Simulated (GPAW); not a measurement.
The O K edge of atom 3 in BaBiO3 (Pm-3m), with 2 Bi at 2.21 Å (linear, site symmetry 4/mmm), was computed in 2 ways: excited-electron core hole (neutral cell) and no core hole. Program and functional: GPAW, LDA, without spin-orbit coupling, Gaussian full width 0.9 eV up to 4 eV, rising linearly to 3.5 eV at 25 eV; cells of 5 and 20 atoms (the run without a hole in the smaller).

Each run is counted from its own lowest empty level or Fermi level and scaled to a mean of 1 over its first 20 eV.

| E (eV) | run 1 | run 2 |
| --- | --- | --- |
| -2.0 | 0.00 | 0.00 |
| -1.0 | 0.00 | 0.02 |
| 0.0 | 0.31 | 1.08 |
| 1.0 | 0.24 | 0.78 |
| 2.0 | 0.09 | 0.06 |
| 3.0 | 1.07 | 0.42 |
| 4.0 | 2.84 | 1.78 |
| 5.0 | 3.07 | 2.36 |
| 6.0 | 1.61 | 2.55 |
| 7.0 | 1.23 | 1.84 |
| 8.0 | 1.03 | 1.73 |
| 9.0 | 0.65 | 0.74 |
| 10.0 | 0.93 | 0.78 |
| 11.0 | 0.93 | 0.99 |
| 12.0 | 0.59 | 0.71 |
| 13.0 | 0.60 | 0.50 |
| 14.0 | 0.90 | 0.69 |
| 15.0 | 0.99 | 0.90 |
| 16.0 | 0.77 | 0.80 |
| 17.0 | 0.60 | 0.58 |
| 18.0 | 0.59 | 0.49 |
| 19.0 | 0.67 | 0.51 |
| 20.0 | 0.78 | 0.56 |
| 21.0 | 0.85 | 0.60 |
| 22.0 | 0.92 | 0.62 |
| 23.0 | 1.06 | 0.67 |
| 24.0 | 1.29 | 0.78 |
| 25.0 | 1.57 | 0.98 |
| 26.0 | 1.72 | 1.20 |
| 27.0 | 1.60 | 1.32 |
| 28.0 | 1.28 | 1.23 |
| 29.0 | 0.95 | 1.02 |
| 30.0 | 0.78 | 0.81 |
| 31.0 | 0.80 | 0.72 |

Q: Which run is which?

Run 1: excited-electron core hole (neutral cell) (area from −2 to 6 eV 8.5, main maxima 0.3 eV (0.41), 3.9 eV (2.85), 4.9 eV (3.08), 7.3 eV (1.28) and 14.7 eV (1.01)). Run 2: no core hole (area from −2 to 6 eV 7.7, main maxima 0.2 eV (1.16), 5.5 eV (2.87), 7.6 eV (1.92) and 11.0 eV (0.99)). With each curve scaled to its own mean, the area from −2 to 6 eV with the hole is 8.5 against 7.7, and the centre of weight from −1 to 20 eV moves by +0.4 eV (first and strongest maxima below 20 eV: 0.2 eV (1.16), 5.5 eV (2.87) and 7.6 eV (1.92) without the hole, 0.3 eV (0.41), 3.9 eV (2.85), 4.9 eV (3.08) and 7.3 eV (1.28) with it); the shape changes all the same, by 42 % r.m.s.

Run times and hardware (GPAW, LDA, BaBiO3, cutoff 500 eV), all on 4 MPI ranks of Arm Neoverse V2, shared host:

| run | atoms | k-mesh | spectrum's k-mesh | empty bands | core hole | wall time |
| --- | --- | --- | --- | --- | --- | --- |
| SCF | 5 | 6×6×6 | – | – | – | 13 s |
| core-level spectrum | 5 | 8×8×8 | 7×7×7 | 55 | – | 46 s |
| core-level spectrum | 20 | 4×4×4 | 5×5×5 | 209 | XCH | 12 min |

[Hosts, paths, dates, database ids (printed as entryN), source tags and the programs' standing remarks are cut or masked in the printed files.]

[Lists of maxima count a maximum above −3 eV only where it reaches 4 % of the highest in the window and stands out from its surroundings by 2 % of it (1.5 % where it reaches 55 %); shoulders and weaker maxima are passed over, and of the rest the first, up to two pre-edge ones and the few strongest are named.]
